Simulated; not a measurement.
# HgSe (F-43m): thermal expansion under pressure, part 2 of 4

How does compression alter the response of HgSe to heat?

DFT RPBE, scalar-relativistic, plane waves, PAW.

So far. Step 2 (A first coarse run): The start is under 6.8 GPa at this level and looks like a metal on this mesh.

## (4) A second relaxation

The relaxation is run once more from where the first one ended, as the script does after a large change of volume or of the gap, with mesh and occupations reviewed.

Input file input.yaml:

```yaml
crystal:
  lattice:
    - [0.0, 3.1774436771, 3.1774436771]
    - [3.1774436771, 0.0, 3.1774436771]
    - [3.1774436771, 3.1774436771, 0.0]
  atoms:
    - { symbol: Hg, position: [0.0, 0.0, 0.0] }
    - { symbol: Se, position: [0.25, 0.25, 0.25] }
kpoints:
  mp_grid: { grid: [12, 12, 12] }
hamiltonian:
  xc: rpbe
scf:
  occupations: { method: gaussian, width: 0.1 }
  lower_state_search: "off"
output:
  forces: true
  stress: true
  eigenvalues: true
  write_density: true
  write_potential: true
  elf: true
  volumetric_format: npy
relax:
  adjacent_minimum: "off"
  f_tol: 0.005
  max_steps: 80
  cell: { stress_tol: 0.05 }
```

Launch:

```
dft run input.yaml --threads 8 --pin off --max-ram 16384MiB --backend cpu --events-out ev --progress --plain --runs-dir out
```

Numbers of over 12 decimals in the logs are rounded to 6 here.

Log:

```text
[...]
Crystal: 2 atoms, lattice volume = 64.160 Å³
Basis set: ecut = 420 eV, 1243 PW (Γ), exchange–correlation on 64×64×64 points (8 copies of the dense FFT grid, shifted against one another)
Bands: 22, of which v1, the nominal top of the filled ones, is band 18 counted from 1 (17 counted from 0)
Symmetry: 24 space group operations
[...]
k-points: 72 of 1728 (time reversal used)
[...]
SCF iter   1: F=—  HF=-19303.651421 eV  |F-HF|=—  |Δ(HF+E_count)|=         —  Δρ=2.38e-3  dr2=4.02e-3  ethr=1.77e-3  ⟨swp⟩=5.5  Hψ=6753  notcnv=0
[...]
SCF iter   6: F=-19303.651704 eV  HF=-19303.651704 eV  |F-HF|=1.06e-7  |Δ(HF+E_count)|=   8.25e-7  Δρ=5.00e-6  dr2=7.63e-9  ethr=2.78e-10  ⟨swp⟩=10.1  Hψ=11365  notcnv=0
SCF 1 converged in 6 iterations: F = -19303.651704 eV  dr2 = 7.63e-9
  Residual-converged pass: ⟨swp⟩=1.0  Hψ=1872  notcnv=0  max |occ|·‖R‖ = 7.1e-9 eV (tolerance 1.0e-8 eV)  dr2=7.63e-9  dr2_onsite=3.27e-10  max |Δocc| = 9.8e-12
[...]
relax step   1: F+E_penalty+E_count = -19303.65170370 eV  Δ(F+E_penalty+E_count) = +0.000e0 eV  max|allowed force component| = 1.018e-16 eV/Å  Δτ_max = 0.0000 Å  P = -0.016 GPa  Ω = 64.160 Å³  (6 SCF iters, dr2 threshold 1.00e-7 eV, accepted)
[...]
SCF iter   1: F=—  HF=-19303.651707 eV  |F-HF|=—  |Δ(HF+E_count)|=         —  Δρ=4.94e-6  dr2=7.38e-9  ethr=1.15e-7  ⟨swp⟩=3.0  Hψ=10779  notcnv=0
eigensolver tolerance schedule: the retry pair's looser diagonalisation over-reported the residual by 5622.99 of it (diagonalisation noise at 0.26 of the residual, at the tolerance the schedule requests for it); recorded, not acted on — ethr = c·dr2/N_el stays at c = 1.0e-1
[...]
SCF iter   2: F=—  HF=-19303.651704 eV  |F-HF|=—  |Δ(HF+E_count)|=   3.66e-6  Δρ=2.66e-6  dr2=2.40e-9  ethr=2.05e-11  ⟨swp⟩=3.0  Hψ=3298  notcnv=0
[...]
SCF iter   5: F=-19303.651704 eV  HF=-19303.651704 eV  |F-HF|=6.18e-11  |Δ(HF+E_count)|=  2.40e-10  Δρ=6.96e-8  dr2=3.13e-12  ethr=1.00e-12  ⟨swp⟩=6.2  Hψ=6702  notcnv=0
SCF 2 converged in 5 iterations: F = -19303.651704 eV  dr2 = 3.13e-12
relax step   2: F+E_penalty+E_count = -19303.65170373 eV  Δ(F+E_penalty+E_count) = -2.781e-8 eV  max|allowed force component| = 1.064e-16 eV/Å  Δτ_max = 0.0000 Å  P = -0.016 GPa  Ω = 64.160 Å³  stress off target by 1.62e-2 GPa  SCF on the basis re-selected at this cell (its energy is not comparable with the rows above)  (5 SCF iters)
[...]
SCF converged after 5 iterations
Free energy (F): -19303.651704 eV
[...]
Internal energy: -19303.651532 eV  (E = F + TS)
E sigma→0 (E₀):  -19303.651618 eV
Entropy (-TS):   -0.000172 eV (-0.086 meV/atom)
Fermi energy:    7.021492 eV
[...]
--- Stress (GPa, compression-positive) ---
       -0.016232      -0.000000      -0.000000
        0.000000      -0.016232       0.000000
       -0.000000       0.000000      -0.016232
  P = ⅓ Tr σ = -0.0162 GPa (-0.162 kbar)
--- Band table (eV; the first three rows and the last of 72) ---
  k-point 0: bands = [... 14 lower, 1.0018, 5.9753, 6.9417, 6.9417, 6.9417, 12.6442, 12.6442, 12.6442]
  k-point 1: bands = [... 14 lower, 1.0011, 5.5536, 6.8867, 6.8867, 7.2746, 12.4604, 12.7280, 12.7280]
  k-point 2: bands = [... 14 lower, 1.0009, 4.8137, 6.7419, 6.7419, 7.7256, 12.2735, 12.9344, 12.9344]
  k-point 71: bands = [... 14 lower, 1.4259, 2.4029, 4.8928, 5.0420, 10.1787, 12.3254, 13.0353, 14.7423]
--- Relaxed structure (1 steps of the walk, 1 accepted, 1 SCFs on fresh bases) ---
[...]
cell:  # Å, volume = 64.1599 Å³
    - [0.0, 3.1774436771, 3.1774436771]
    - [3.1774436771, 0.0, 3.1774436771]
    - [3.1774436771, 3.1774436771, 0.0]
  atoms:
    - { symbol: Hg, position: [0.0, 0.0, 0.0] }
    - { symbol: Se, position: [0.25, 0.25, 0.25] }
```

Run time: 3.4 s. Hardware: 8 threads of Arm Neoverse V2, shared host; peak memory 0.53 GiB; 19 s of CPU time.

Little changed from the start: no atom moved by 0.005 Å and no cell edge by 0.1 %.

Valence density in the ac plane of a cell with a along [110], b along [-110] and c along [001] of the cube at fractional y = 0.000, with atoms of Hg and Se within 0.2 Å of it. It is the smooth field of the valence electrons, not physical close to the nuclei.

Values in e/Å³, 9 rows by 16 columns, each cell a mean:
```
 8  2  0  0  0  0  1  6  8  2  0  0  0  0  1  6
 1  0  1  6  9  1  0  0  1  0  1  6  9  1  0  0
 0  0  1 10 16  1  0  0  0  0  1 10 16  1  0  0
 0  0  0  1  1  0  0  0  0  0  0  1  1  0  0  0
 0  0  0  0  0  0  0  0  0  0  0  0  0  0  0  0
 0  0  0  0  0  0  0  0  0  0  0  0  0  0  0  0
 0  0  0  0  0  0  0  0  0  0  0  0  0  0  0  0
 1  0  0  0  0  0  0  1  1  0  0  0  0  0  0  1
11  3  0  0  0  0  1  8 11  3  0  0  0  0  1  8
```
Columns run along a (9.0 Å), rows up along c (6.4 Å), edges of the conventional cell, whose origin can differ from the input's. Atoms in or near the plane, at fractional coordinates: Hg at (0.50, 0.00), Hg at (0.00, 0.00), Se at (0.75, 0.75), Se at (0.25, 0.75).

ELF in the ac plane of a cell with a along [110], b along [-110] and c along [001] of the cube at fractional y = 0.000, with atoms of Hg and Se within 0.2 Å of it. It is the smooth field of the valence electrons, not physical close to the nuclei.

Values, 9 rows by 16 columns, each cell a mean:
```
0.54 0.36 0.35 0.63 0.66 0.44 0.31 0.50 0.54 0.36 0.35 0.63 0.66 0.44 0.31 0.50
0.28 0.31 0.69 0.65 0.57 0.75 0.40 0.26 0.28 0.31 0.69 0.65 0.57 0.75 0.40 0.26
0.10 0.39 0.74 0.55 0.44 0.74 0.54 0.14 0.10 0.39 0.74 0.55 0.44 0.74 0.54 0.14
0.02 0.21 0.56 0.72 0.73 0.63 0.32 0.05 0.02 0.21 0.56 0.72 0.73 0.63 0.32 0.05
0.00 0.03 0.13 0.27 0.29 0.18 0.05 0.01 0.00 0.03 0.13 0.27 0.29 0.18 0.05 0.01
0.02 0.01 0.01 0.02 0.02 0.01 0.01 0.02 0.02 0.01 0.01 0.02 0.02 0.01 0.01 0.02
0.12 0.09 0.03 0.01 0.01 0.02 0.07 0.12 0.12 0.09 0.03 0.01 0.01 0.02 0.07 0.12
0.35 0.29 0.17 0.04 0.02 0.12 0.27 0.34 0.35 0.29 0.17 0.04 0.02 0.12 0.27 0.34
0.59 0.43 0.24 0.16 0.17 0.20 0.37 0.54 0.59 0.43 0.24 0.16 0.17 0.20 0.37 0.54
```
Columns run along a (9.0 Å), rows up along c (6.4 Å), edges of the conventional cell, whose origin can differ from the input's. Atoms in or near the plane, at fractional coordinates: Hg at (0.50, 0.00), Hg at (0.00, 0.00), Se at (0.75, 0.75), Se at (0.25, 0.75).

Electrostatic potential energy in the ac plane of a cell with a along [110], b along [-110] and c along [001] of the cube at fractional y = 0.000, with atoms of Hg and Se within 0.2 Å of it. With pseudopotentials it is smooth inside the atoms' cores, unlike the true potential.

Ten even steps from '_' (-37 eV) to '@' (12 eV), each cell a mean:
```
____==%%@@@@@@@@@@%%--______..**@@@@@@@@@@%%**..__
..::**%%%%##**##%%%%**::....==%%%%##****##%%%%==..
**##%%%%**++++++**%%%%##****%%%%##++++++++##%%%%**
@@@@@@##++**##**++%%@@@@@@@@@@%%**++####++**%%@@@@
@@@@@@##++**##**++%%@@@@@@@@@@@@**++####++**@@@@@@
@@@@@@%%**++++++**%%@@@@@@@@@@@@##++++++++##@@@@@@
@@@@@@@@%%##**##%%@@@@@@@@@@@@@@@@##****##@@@@@@@@
@@@@@@@@@@@@@@@@@@@@@@@@@@@@@@@@@@@@@@@@@@@@@@@@@@
@@@@@@@@@@@@@@@@@@@@@@@@@@@@@@@@@@@@@@@@@@@@@@@@@@
@@@@@@@@@@@@@@@@@@@@@@@@@@@@@@@@@@@@@@@@@@@@@@@@@@
@@@@@@@@@@@@@@@@@@@@@@@@@@@@@@@@@@@@@@@@@@@@@@@@@@
@@@@@@@@@@@@@@@@@@@@@@@@@@@@@@@@@@@@@@@@@@@@@@@@@@
@@@@@@@@@@@@@@@@@@@@@@@@@@@@@@@@@@@@@@@@@@@@@@@@@@
%%%%@@@@@@@@@@@@@@@@@@%%%%%%@@@@@@@@@@@@@@@@@@@@%%
--++%%@@@@@@@@@@@@@@%%++--==##%%@@@@@@@@@@@@%%##==
__..++%%@@@@@@@@@@%%++..____::##@@@@@@@@@@@@##::__
____--%%@@@@@@@@@@%%--________**@@@@@@@@@@@@**____
```
Columns run along a (9.0 Å; values clipped at the 3rd and 97th percentile), rows up along c (6.4 Å), edges of the conventional cell, whose origin can differ from the input's. Atoms in or near the plane, at fractional coordinates: Hg at (0.50, 0.00), Hg at (0.00, 0.00), Se at (0.75, 0.75), Se at (0.25, 0.75).

## (5) Tight relaxation

The relaxation is repeated with tighter thresholds on force and stress, since phonons are sensitive to what is left; a change of mesh or smearing in the input moves the cell too.

input.yaml, the sections that differ from step 4:

```yaml
scf:
  occupations: { method: methfessel_paxton, width: 0.2 }
  lower_state_search: "off"
output:
  forces: true
  stress: true
  eigenvalues: true
relax:
  adjacent_minimum: "off"
  f_tol: 0.001
  max_steps: 60
  cell: { stress_tol: 0.01 }
# crystal, kpoints, hamiltonian: as in step 4
```

Log:

```text
[...]
Crystal: 2 atoms, lattice volume = 64.160 Å³
Basis set: ecut = 420 eV, 1243 PW (Γ), exchange–correlation on 64×64×64 points (8 copies of the dense FFT grid, shifted against one another)
Bands: 22, of which v1, the nominal top of the filled ones, is band 18 counted from 1 (17 counted from 0)
Symmetry: 24 space group operations
[...]
k-points: 72 of 1728 (time reversal used)
[...]
k-point 71: bands = [... 14 lower, 1.4350, 2.4096, 4.9001, 5.0499, 10.1915, 12.3356, 13.0467, 14.7523]
--- Relaxed structure (2 steps of the walk, 2 accepted, 1 SCFs on fresh bases) ---
[...]
cell:  # Å, volume = 64.1127 Å³
    - [0, 3.176665, 3.176665]
    - [3.176665, 0, 3.176665]
    - [3.176665, 3.176665, 0]
  atoms:
    - { symbol: Hg, position: [0, 0, 0] }
    - { symbol: Se, position: [0.25, 0.25, 0.25] }
[key lines of the parts left out:]
SCF converged after 5 iterations
Free energy (F): -19303.651176 eV
Fermi energy:    6.995100 eV
P = ⅓ Tr σ = 0.0054 GPa (0.054 kbar)
```

The job ended after 3.7 s (8 threads; peak memory 0.52 GiB).

Little changed from the start: no atom moved by 0.005 Å and no cell edge by 0.1 %.

Numbers from this step:

| Quantity | Value |
| --- | --- |
| pressure | 0.005413 GPa |
| volume per atom | 32.06 Å³/atom |

The residual pressure is 0.0054 GPa, small enough for phonons.

## (6) Relaxation under pressure, pressure 2 GPa

The study at pressure needs a start near its own equilibrium, so the cell is first relaxed to that pressure.

input.yaml, the sections that differ from step 5:

```yaml
crystal:
  lattice:
    - [0.0, 3.176664704, 3.176664704]
    - [3.176664704, 0.0, 3.176664704]
    - [3.176664704, 3.176664704, 0.0]
  atoms:
    - { symbol: Hg, position: [0.0, 0.0, 0.0] }
    - { symbol: Se, position: [0.25, 0.25, 0.25] }
relax:
  adjacent_minimum: "off"
  f_tol: 0.001
  max_steps: 60
  cell: { stress_tol: 0.05, p_target: 2.0 }
# kpoints, hamiltonian, scf, output: as in step 5
```

Log:

```text
[...]
Crystal: 2 atoms, lattice volume = 64.113 Å³
Basis set: ecut = 420 eV, 1243 PW (Γ), exchange–correlation on 64×64×64 points (8 copies of the dense FFT grid, shifted against one another)
Bands: 22, of which v1, the nominal top of the filled ones, is band 18 counted from 1 (17 counted from 0)
Symmetry: 24 space group operations
[...]
k-points: 72 of 1728 (time reversal used)
[...]
k-point 71: bands = [... 14 lower, 2.0601, 2.8734, 5.3971, 5.6001, 11.0696, 13.0297, 13.8194, 15.4370]
--- Relaxed structure (4 steps of the walk, 4 accepted, 1 SCFs on fresh bases) ---
[...]
cell:  # Å, volume = 61.0539 Å³
    - [0, 3.125320, 3.125320]
    - [3.125320, 0, 3.125320]
    - [3.125320, 3.125320, 0]
  atoms:
    - { symbol: Hg, position: [0, 0, 0] }
    - { symbol: Se, position: [0.25, 0.25, 0.25] }
[key lines of the parts left out:]
SCF converged after 6 iterations
Free energy (F): -19303.632951 eV
Fermi energy:    7.718567 eV
P = ⅓ Tr σ = 2.0000 GPa (20.000 kbar)
```

The job ended after 6 s (8 threads; peak memory 0.53 GiB).

The steps of the relaxation:

| step | energy less that of the first step (eV) | largest force component (eV/Å) | pressure (GPa) | volume (Å³) |
| --- | --- | --- | --- | --- |
| 1 | 0.0000 | 0.0000 | 0.01 | 64.11 |
| 2 | 0.0376 | 0.0000 | 3.03 | 59.76 |
| 3 | 0.0162 | 0.0000 | 1.91 | 61.17 |
| 4 | 0.0177 | 0.0000 | 2.00 | 61.05 |
| 5* | 0.0182 | 0.0000 | 2.00 | 61.05 |

Relaxation steps marked * repeat the geometry before them on a plane-wave basis chosen anew for their cell, so energy and pressure can jump there.

The run keeps the 24 symmetry operations that it works with, so distortions that break them were not tested.

| conventional cell, symmetrised | before | after | change |
| --- | --- | --- | --- |
| a (Å) | 6.353 | 6.251 | -1.6 % |
| b (Å) | 6.353 | 6.251 | -1.6 % |
| c (Å) | 6.353 | 6.251 | -1.6 % |
| volume (Å³/atom) | 32.06 | 30.53 | -4.8 % |

The relaxed structure:

```xyz
2
Lattice="0.0000 3.1253 3.1253 3.1253 0.0000 3.1253 3.1253 3.1253 0.0000" Properties=species:S:1:pos:R:3 pbc="T T T"
Hg    0.0000    0.0000    0.0000
Se    1.5627    1.5627    1.5627
```

This step gave:

```
pressure        : 2.000 GPa
volume per atom : 30.53 Å³/atom
```

The cell shrank by 4.8 % in volume.

(Part 2 of 4 ends here.)

[Logs are printed without paths, hosts, clocks, repeated set-up lines and the standing remarks that a program may print on its own settings, such as how far it seeks lower states.]

[Hosts, paths, dates, database ids (printed as entryN), source tags and the programs' standing remarks are cut or masked in the printed files.]

[A step with changed settings may run another functional than the one named; its input shows which.]
